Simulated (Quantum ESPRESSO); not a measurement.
# Bands by layer and vacuum level of the (001) face of hcp Y (6-atom slab), part 3 of 5

How far below the vacuum do the levels of the (001) face of hcp Y (6-atom slab) lie, and where along the normal do they sit?

Quantum ESPRESSO 7.5; DFT, PBEsol, plane waves, ultrasoft GBRV pseudopotentials, scalar-relativistic.

So far. Step 2 (The crystal that the slab is cut from): The run ends at a pressure of -2.06 GPa.

## Step 4: Self-consistent run

The self-consistent run comes first.

scf.in reads:

```
&control
  calculation = 'scf'
  prefix = 'pes'
  outdir = './tmp'
  pseudo_dir = './pp'
  tprnfor = .true.
/
&system
  ibrav = 0
  nat = 6
  ntyp = 1
  ecutwfc = 40.0
  ecutrho = 200.0
  occupations = 'smearing'
  nbnd = 45
  smearing = 'fd'
  degauss = 0.00367
/
&electrons
  conv_thr = 3.6e-08
  mixing_beta = 0.3
  electron_maxstep = 120
  mixing_mode = 'local-TF'
/
ATOMIC_SPECIES
Y 88.9058 y_pbesol_v1.4.uspp.F.UPF
CELL_PARAMETERS angstrom
 3.647399950 0.000000000 0.000000000
 -1.823699970 3.158739540 0.000000000
 0.000000000 0.000000000 30.326500170
ATOMIC_POSITIONS crystal
Y 0.333333330 0.666666670 0.728215280
Y 0.666666670 0.333333330 0.639147880
Y 0.333333330 0.666666670 0.547240860
Y 0.666666670 0.333333330 0.452759140
Y 0.333333330 0.666666670 0.360852120
Y 0.666666670 0.333333330 0.271784720
K_POINTS automatic
12 12 1 0 0 0
```

Launch:

```console
OMP_NUM_THREADS=1 mpirun -n 4 pw.x -nk 4 -in scf.in > scf.out
```

The program printed:

```text
[banner, memory and clock lines left out]
Program PWSCF v.7.5 starts

          URL

     Message from routine setup:
     using ibrav=0 with symmetry is DISCOURAGED, use correct ibrav instead

     G-vector sticks info

     bravais-lattice index     =            0
     lattice parameter (alat)  =       6.8926  a.u.
     unit-cell volume          =    2357.8496 (a.u.)^3
     number of atoms/cell      =            6
     number of atomic types    =            1
     number of electrons       =        66.00
     number of Kohn-Sham states=           45
     kinetic-energy cutoff     =      40.0000  Ry
     charge density cutoff     =     200.0000  Ry
     scf convergence threshold =      3.6E-08
     mixing beta               =       0.3000
     number of iterations used =            8  local-TF  mixing
     Exchange-correlation= SLA  PW   PSX  PSC
                           (   1   4  10   8   0   0   0)

     celldm(1)=   6.892587  celldm(2)=   0.000000  celldm(3)=   0.000000
     celldm(4)=   0.000000  celldm(5)=   0.000000  celldm(6)=   0.000000

     crystal axes: (cart. coord. in units of alat)
               a(1) = (   1.000000   0.000000   0.000000 )
               a(2) = (  -0.500000   0.866025   0.000000 )
               a(3) = (   0.000000   0.000000   8.314553 )

     reciprocal axes: (cart. coord. in units 2 pi/alat)
               b(1) = (  1.000000  0.577351 -0.000000 )
               b(2) = (  0.000000  1.154701  0.000000 )
               b(3) = (  0.000000 -0.000000  0.120271 )

     PseudoPot. # 1 for Y  read from file:
     ./pp/y_pbesol_v1.4.uspp.F.UPF
     Pseudo is Ultrasoft + core correction, Zval = 11.0
     Generated by new atomic code, or converted to UPF format
     Using radial grid of  885 points,  6 beta functions with:
                l(1) =   0
                l(2) =   0
                l(3) =   1
                l(4) =   1
                l(5) =   2
                l(6) =   2
     Q(r) pseudized with  8 coefficients,  rinner =    1.200   1.200   1.200
                                                       1.200   1.200

     atomic species   valence    mass     pseudopotential
     Y                11.00    88.90580     Y ( 1.00)

     12 Sym. Ops., with inversion, found

   Cartesian axes

     site n.     atom                  positions (alat units)
         1        Y      tau(   1) = (  -0.0000000   0.5773500   6.0547845  )
         2        Y      tau(   2) = (   0.5000000   0.2886750   5.3142289  )
         3        Y      tau(   3) = (  -0.0000000   0.5773500   4.5500631  )
         4        Y      tau(   4) = (   0.5000000   0.2886750   3.7644899  )
         5        Y      tau(   5) = (  -0.0000000   0.5773500   3.0003241  )
         6        Y      tau(   6) = (   0.5000000   0.2886750   2.2597685  )

     number of k points=    19  Fermi-Dirac smearing, width (Ry)=  0.0037
                       cart. coord. in units 2pi/alat
        k(    1) = (   0.0000000   0.0000000   0.0000000), wk =   0.0138889
        k(    2) = (   0.0000000   0.0962251   0.0000000), wk =   0.0833333
        k(    3) = (   0.0000000   0.1924502   0.0000000), wk =   0.0833333
        k(    4) = (   0.0000000   0.2886753   0.0000000), wk =   0.0833333
        k(    5) = (   0.0000000   0.3849004   0.0000000), wk =   0.0833333
        k(    6) = (   0.0000000   0.4811254   0.0000000), wk =   0.0833333
        k(    7) = (   0.0000000  -0.5773505   0.0000000), wk =   0.0416667
        k(    8) = (   0.0833333   0.1443376   0.0000000), wk =   0.0833333
        k(    9) = (   0.0833333   0.2405627   0.0000000), wk =   0.1666667
        k(   10) = (   0.0833333   0.3367878   0.0000000), wk =   0.1666667
        k(   11) = (   0.0833333   0.4330129   0.0000000), wk =   0.1666667
        k(   12) = (   0.0833333   0.5292380   0.0000000), wk =   0.1666667
        k(   13) = (   0.1666667   0.2886753   0.0000000), wk =   0.0833333
        k(   14) = (   0.1666667   0.3849004   0.0000000), wk =   0.1666667
        k(   15) = (   0.1666667   0.4811254   0.0000000), wk =   0.1666667
        k(   16) = (   0.1666667   0.5773505   0.0000000), wk =   0.0833333
        k(   17) = (   0.2500000   0.4330129   0.0000000), wk =   0.0833333
        k(   18) = (   0.2500000   0.5292380   0.0000000), wk =   0.1666667
        k(   19) = (   0.3333333   0.5773505   0.0000000), wk =   0.0277778

     Dense  grid:   112697 G-vectors     FFT dimensions: (  32,  32, 270)

     Smooth grid:    80439 G-vectors     FFT dimensions: (  27,  27, 240)

     Initial potential from superposition of free atoms

     starting charge      65.9753, renormalised to      66.0000

     negative rho (up, down):  3.897E-04 0.000E+00
     Starting wfcs are   78 randomized atomic wfcs

     per-process dynamical memory:   111.3 Mb

     Self-consistent Calculation

     iteration #  1     ecut=    40.00 Ry     beta= 0.30
     Davidson diagonalization with overlap
     ethr =  1.00E-02,  avg # of iterations =  2.0

     negative rho (up, down):  2.697E-06 0.000E+00

     total energy              =    -555.91611767 Ry
     estimated scf accuracy    <       2.90548299 Ry

     iteration #  2     ecut=    40.00 Ry     beta= 0.30
     Davidson diagonalization with overlap
     ethr =  4.40E-03,  avg # of iterations =  1.0

     total energy              =    -555.75725617 Ry
     estimated scf accuracy    <       1.74881880 Ry

     iteration #  3     ecut=    40.00 Ry     beta= 0.30
     Davidson diagonalization with overlap
     ethr =  2.65E-03,  avg # of iterations =  1.4

     total energy              =    -555.81815906 Ry
     estimated scf accuracy    <       0.15090323 Ry

     iteration #  4     ecut=    40.00 Ry     beta= 0.30
     Davidson diagonalization with overlap
     ethr =  2.29E-04,  avg # of iterations =  3.1

     total energy              =    -555.82714604 Ry
     estimated scf accuracy    <       0.33723654 Ry

     iteration #  5     ecut=    40.00 Ry     beta= 0.30
     Davidson diagonalization with overlap
     ethr =  2.29E-04,  avg # of iterations =  1.3

     total energy              =    -555.83215309 Ry
     estimated scf accuracy    <       0.10627078 Ry

     iteration #  6     ecut=    40.00 Ry     beta= 0.30
     Davidson diagonalization with overlap
     ethr =  1.61E-04,  avg # of iterations =  1.1

     total energy              =    -555.82560383 Ry
     estimated scf accuracy    <       0.28579674 Ry

     iteration #  7     ecut=    40.00 Ry     beta= 0.30
     Davidson diagonalization with overlap
     ethr =  1.61E-04,  avg # of iterations =  1.2

[...]
Davidson diagonalization with overlap
     ethr =  3.62E-06,  avg # of iterations =  2.1

     negative rho (up, down):  3.103E-03 0.000E+00

     total energy              =    -555.82162587 Ry
     estimated scf accuracy    <       0.00439796 Ry

     iteration # 14     ecut=    40.00 Ry     beta= 0.30
     Davidson diagonalization with overlap
     ethr =  3.62E-06,  avg # of iterations =  1.0

     negative rho (up, down):  5.379E-04 0.000E+00

     total energy              =    -555.82165718 Ry
     estimated scf accuracy    <       0.00011126 Ry

     iteration # 15     ecut=    40.00 Ry     beta= 0.30
     Davidson diagonalization with overlap
     ethr =  1.69E-07,  avg # of iterations =  3.6

     negative rho (up, down):  2.707E-04 0.000E+00

     total energy              =    -555.82168105 Ry
     estimated scf accuracy    <       0.00005880 Ry

     iteration # 16     ecut=    40.00 Ry     beta= 0.30
     Davidson diagonalization with overlap
     ethr =  8.91E-08,  avg # of iterations =  1.6

     negative rho (up, down):  1.522E-04 0.000E+00

     total energy              =    -555.82168400 Ry
     estimated scf accuracy    <       0.00003411 Ry

     iteration # 17     ecut=    40.00 Ry     beta= 0.30
     Davidson diagonalization with overlap
     ethr =  5.17E-08,  avg # of iterations =  1.8

     negative rho (up, down):  1.971E-04 0.000E+00

     total energy              =    -555.82168616 Ry
     estimated scf accuracy    <       0.00000410 Ry

     iteration # 18     ecut=    40.00 Ry     beta= 0.30
     Davidson diagonalization with overlap
     ethr =  6.22E-09,  avg # of iterations =  4.4

     negative rho (up, down):  2.156E-04 0.000E+00

     total energy              =    -555.82168671 Ry
     estimated scf accuracy    <       0.00000208 Ry

     iteration # 19     ecut=    40.00 Ry     beta= 0.30
     Davidson diagonalization with overlap
     ethr =  3.16E-09,  avg # of iterations =  1.3

     negative rho (up, down):  2.292E-04 0.000E+00

     total energy              =    -555.82168665 Ry
     estimated scf accuracy    <       0.00000094 Ry

     iteration # 20     ecut=    40.00 Ry     beta= 0.30
     Davidson diagonalization with overlap
     ethr =  1.42E-09,  avg # of iterations =  2.2

     negative rho (up, down):  2.311E-04 0.000E+00

     End of self-consistent calculation

          k = 0.0000 0.0000 0.0000 (  9937 PWs)   bands (ev):

   -39.0063 -39.0063 -38.6018 -38.5658 -38.3412 -38.3408 -19.1410 -19.1386
   -18.8345 -18.8027 -18.8027 -18.8027 -18.8027 -18.6075 -18.4339 -18.4339
   -18.3903 -18.3903 -18.3239 -18.2569 -18.1642 -18.1642 -18.1636 -18.1636
    -0.5787  -0.1990   0.3446   1.0191   1.6933   2.0263   4.1011   4.1230
     4.8438   4.9572   5.2737   5.4383   5.4383   5.4840   5.4841   5.6066
     5.6066   5.6229   5.6229   5.8129   5.9214

          k = 0.0000 0.0962 0.0000 (  9948 PWs)   bands (ev):

   -39.0039 -39.0039 -38.5988 -38.5639 -38.3390 -38.3387 -19.1351 -19.1331
   -18.8389 -18.8304 -18.8175 -18.8088 -18.8088 -18.6105 -18.4533 -18.4415
   -18.4263 -18.3954 -18.3124 -18.2617 -18.1874 -18.1851 -18.1696 -18.1689
    -0.4328  -0.0566   0.4816   1.1528   1.8276   2.1638   4.1031   4.1389
     4.6963   4.7637   5.0993   5.2952   5.3306   5.3681   5.5373   5.5404
     5.5983   5.7007   5.7554   5.7666   5.8653

          k = 0.0000 0.1925 0.0000 ( 10026 PWs)   bands (ev):

   -38.9974 -38.9974 -38.5904 -38.5587 -38.3330 -38.3328 -19.1195 -19.1186
   -18.9048 -18.9032 -18.8252 -18.8252 -18.8023 -18.6310 -18.5106 -18.4902
   -18.4617 -18.4094 -18.3014 -18.2805 -18.2505 -18.2349 -18.1845 -18.1835
    -0.0158   0.3471   0.8653   1.5204   2.1911   2.5333   4.0298   4.1197
     4.3525   4.3943   4.7711   4.8115   4.8613   5.1841   5.3832   5.6470
     5.7541   5.7861   5.8671   5.9115   5.9496

          k = 0.0000 0.2887 0.0000 ( 10048 PWs)   bands (ev):

   -38.9885 -38.9885 -38.5787 -38.5519 -38.3249 -38.3248 -19.1003 -19.1003
[...]
5.6391   5.7359   5.8701   5.9266   6.2005

          k = 0.0000 0.3849 0.0000 ( 10080 PWs)   bands (ev):

[...]
5.6570   5.6588   5.7016   5.8520   6.2992

          k = 0.0000 0.4811 0.0000 ( 10102 PWs)   bands (ev):

[...]
5.4962   5.7014   5.7481   5.9072   6.2901

          k = 0.0000-0.5774 0.0000 ( 10110 PWs)   bands (ev):

[...]
5.5178   5.7067   5.7407   6.0371   6.2760

          k = 0.0833 0.1443 0.0000 (  9999 PWs)   bands (ev):

[...]
5.7436   5.7449   5.8180   5.9036   5.9634

          k = 0.0833 0.2406 0.0000 ( 10037 PWs)   bands (ev):

[...]
5.6559   5.7474   5.9088   5.9772   6.1310

          k = 0.0833 0.3368 0.0000 ( 10080 PWs)   bands (ev):

[...]
5.6046   5.6345   5.8108   5.8746   6.2334

          k = 0.0833 0.4330 0.0000 ( 10098 PWs)   bands (ev):

[...]
5.5486   5.6012   5.6683   5.8457   6.2463

          k = 0.0833 0.5292 0.0000 ( 10093 PWs)   bands (ev):

[...]
5.4145   5.6107   5.6283   6.0733   6.3123

          k = 0.1667 0.2887 0.0000 ( 10079 PWs)   bands (ev):

[...]
5.5550   5.6197   5.8683   5.9272   6.1937

          k = 0.1667 0.3849 0.0000 ( 10101 PWs)   bands (ev):

[...]
5.4113   5.5882   5.6552   5.7141   6.1359

          k = 0.1667 0.4811 0.0000 ( 10097 PWs)   bands (ev):

[...]
5.2140   5.3658   5.4314   6.0220   6.2870

          k = 0.1667 0.5774 0.0000 ( 10089 PWs)   bands (ev):

[...]
5.1121   5.3298   5.3716   6.2159   6.4155

          k = 0.2500 0.4330 0.0000 ( 10099 PWs)   bands (ev):

[...]
5.0843   5.2485   5.3876   5.9424   6.2360

          k = 0.2500 0.5292 0.0000 ( 10098 PWs)   bands (ev):

[...]
-18.5889 -18.5662 -18.4157 -18.4038 -18.3366 -18.3273 -18.3195 -18.3069
     2.8795   2.9430   3.0735   3.1689   3.2370   3.4229   3.4713   3.6324
     3.7250   3.9105   4.0960   4.2533   4.3951   4.4871   4.5345   4.8580
     4.9114   5.0370   5.1572   6.2561   6.4847

          k = 0.3333 0.5774 0.0000 ( 10059 PWs)   bands (ev):

   -38.9661 -38.9661 -38.5421 -38.5421 -38.3045 -38.3045 -19.0792 -19.0792
   -19.0624 -19.0623 -19.0505 -19.0505 -18.7498 -18.7498 -18.7245 -18.6337
   -18.5787 -18.5787 -18.4083 -18.4032 -18.3544 -18.3544 -18.3143 -18.3143
     3.2507   3.2719   3.2719   3.3322   3.4493   3.4493   3.4708   3.5434
     3.5464   3.9024   3.9024   4.3647   4.3647   4.4931   4.4936   4.7169
     4.7169   4.9706   4.9706   6.3838   6.6197

     the Fermi energy is     3.9647 ev

!    total energy              =    -555.82168671 Ry
     estimated scf accuracy    <       0.00000001 Ry
     smearing contrib. (-TS)   =      -0.00863482 Ry
     internal energy E=F+TS    =    -555.81305190 Ry

     The total energy is F=E-TS. E is the sum of the following terms:
     one-electron contribution =   -2748.71175720 Ry
     hartree contribution      =    1377.11889249 Ry
     xc contribution           =    -162.84973890 Ry
     ewald contribution        =     978.62955171 Ry

     convergence has been achieved in  20 iterations

     negative rho (up, down):  2.311E-04 0.000E+00

     Forces acting on atoms (cartesian axes, Ry/au):

     atom    1 type  1   force =    -0.00000000    0.00000000    0.00030924
     atom    2 type  1   force =    -0.00000000   -0.00000000   -0.00028000
     atom    3 type  1   force =    -0.00000000   -0.00000000   -0.00621817
     atom    4 type  1   force =     0.00000000    0.00000000    0.00621817
     atom    5 type  1   force =    -0.00000000   -0.00000000    0.00028000
     atom    6 type  1   force =     0.00000000    0.00000000   -0.00030924

     Total force =     0.008814     Total SCF correction =     0.000292

     XML data file, charge density, pseudopotentials, collected wavefunctions

                                        0.00s GPU  (     377 calls)
```

It took 37 s on 4 MPI ranks of AMD EPYC 9R45, shared host; 2.4 min of CPU time.

This step gave:

| Quantity | Value |
| --- | --- |
| Fermi energy | 3.965 eV |

## Step 5: Planar potential and vacuum level

pp.x writes the bare plus Hartree potential and average.x takes its planar mean, whose flat part in the vacuum is the vacuum level.

pp.in reads:

```
&inputpp
  prefix = 'pes'
  outdir = './tmp'
  filplot = 'v.dat'
  plot_num = 11
/
```

average.in reads:

```
1
v.dat
1.0
400
3
3.779
```

Launch:

```console
OMP_NUM_THREADS=1 pp.x -in pp.in > pp.out
OMP_NUM_THREADS=1 average.x < average.in > average.out
```

The program printed:

```text
[banner, memory and clock lines left out]
Program POST-PROC v.7.5 starts

          URL

     ./tmp/pes.save/

     IMPORTANT: XC functional enforced from input :
     Exchange-correlation= PBESOL
                           (   1   4  10   8   0   0   0)
     Any further DFT definition will be discarded
     Please, verify this is what you really want

     G-vector sticks info

     negative rho (up, down):  2.311E-04 0.000E+00

     Calling punch_plot, plot_num =  11
     Writing data to file  v.dat
     Message from routine chdens:
     namelist plot not found or invalid, exiting
```

Elapsed: 2.5 s, on 1 MPI rank.

Numbers from this step:

* work function, upper face: 3.322 eV
* work function, lower face: 3.322 eV

The planar mean, electrostatic potential oscillates, so the rows of the table below give means over windows of 2.77 Å about each position, cut where the curve ends. Its maxima inside the range that stand out by 2 % of the span (Å: eV): 9.6: 0.423, 12.4: 0.576, 15.2: 0.898, 18.0: 0.576, 20.7: 0.423. Its minima: 8.3: -20.2, 10.9: -19.6, 13.7: -19.9, 16.6: -19.9, 19.4: -19.6, 22.1: -20.2.

From the Fermi level. Planar mean, electrostatic potential against z; means over each step:

```tsv
z (Å)	planar mean, electrostatic potential (eV)
1.39	3.32
4.16	3.29
6.93	-3.45
9.70	-8.05
12.47	-7.47
15.24	-6.87
18.01	-7.45
20.78	-8.09
23.55	-2.24
26.32	3.30
29.09	3.32
```

[end of part 3 of 5]

[Logs are printed without paths, hosts, clocks, repeated set-up lines and the standing remarks that a program may print on its own settings, such as how far it seeks lower states.]

[Hosts, paths, dates, database ids (printed as entryN), source tags and the programs' standing remarks are cut or masked in the printed files.]

[Maps of the electrostatic potential energy from the unnamed code leave out the sawtooth potential of an applied field or a dipole correction, so their vacuum need not be flat; work functions include it.]
